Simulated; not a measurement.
## Al (Fm-3m, 1 atom in the cell): vibrational entropy S against temperature, fitted and tested on a withheld row

System: Al (Fm-3m, 1 atom in the cell), 1 Al in the cell. Cell as run: a = 2.838, b = 2.838, c = 2.838 Å, angles 60.0, 60.0, 60.0°, 1 atoms. From the study “Al (Fm-3m, 1 atom in the cell): from the cell to its phonons”.

Method: DFT PBEsol, scalar-relativistic, plane waves, PAW. Settings shared by all rows: cutoff 420 eV, 20×20×20 k-mesh, 4×4×4 q-mesh, Methfessel-Paxton occupations, smearing width 0.15 eV. The program's warnings: eigensolver not converged. A phonon run warned that its eigensolver left some bands unconverged in a pass. These are harmonic frequencies at zero temperature: anharmonic shifts, linewidths and thermal expansion are left out.

Harmonic thermodynamic functions per atom, from the density of states. Interpolated from a 4×4×4 q mesh.

The table, with one value held back:

```tsv
temperature (K)	vibrational entropy S (J/mol-atom/K)
0	0.00
50	1.08
100	6.31
200	17.94
300	26.73
400	33.42
500	?
600	43.17
700	46.94
800	50.22
900	53.12
1000	55.72
```

**Question.** Fit the rows given and predict the vibrational entropy S at temperature = 500 K.

**Law.** At high temperature the harmonic entropy is S = 3R [ln(T/θ₀) + 1] + b/T², with kθ₀ the geometric mean of ħω, so S − 3R ln T is a straight line in 1/T² (3R = 24.943 J/(mol K), T in K). Only rows from 300 K up are used. In symbols, S − 3R ln T = c0 + c1 (10⁴/T²), with vibrational entropy S in J/mol-atom/K.

**Fit.** Least squares on 7 rows: the means are 0.0371096 for 10⁴/T² and -116.297 for S − 3R ln T; the sums about the means are Sxx = 0.00829651 and Sxy = 0.0853018. So c1 = Sxy/Sxx = 10.2816 and c0 = -116.297 − c1 × 0.0371096 = -116.679.

```tsv
temperature (K)	10⁴/T²	S − 3R ln T	computed	fit	computed − fit
300	0.11111	-115.5417	26.73	26.735	-0.005
400	0.0625	-116.0275	33.42	33.411	0.009
600	0.027778	-116.3912	43.17	43.168	0.002
700	0.020408	-116.4662	46.94	46.937	0.003
800	0.015625	-116.5169	50.22	50.219	0.001
900	0.012346	-116.5549	53.12	53.123	-0.003
1000	0.01	-116.5829	55.72	55.727	-0.007
```

The intercept is 3R (1 − ln θ₀), so θ₀ = exp(1 − c0/3R) = 292 K, or 203 cm⁻¹.

**Prediction.** At temperature = 500 K, 10⁴/T² = 0.04, the fit gives S − 3R ln T = -116.2677, so the law predicts 38.746 J/mol-atom/K. The computed value is 38.75 J/mol-atom/K, within one unit of its last digit of the prediction. The row lies between fitted rows, so this is an interpolation.

Cost of the run (DFPT phonons, PBEsol, Al, 1 atom, k-mesh 20×20×20, cutoff 420 eV, q-mesh 4×4×4): 37 s of wall time on 4 threads of Arm Neoverse V2, shared host.

[Logs are printed without paths, hosts, clocks, repeated set-up lines and the standing remarks that a program may print on its own settings, such as how far it seeks lower states.]

[Hosts, paths, dates, database ids (printed as entryN), source tags and the programs' standing remarks are cut or masked in the printed files.]
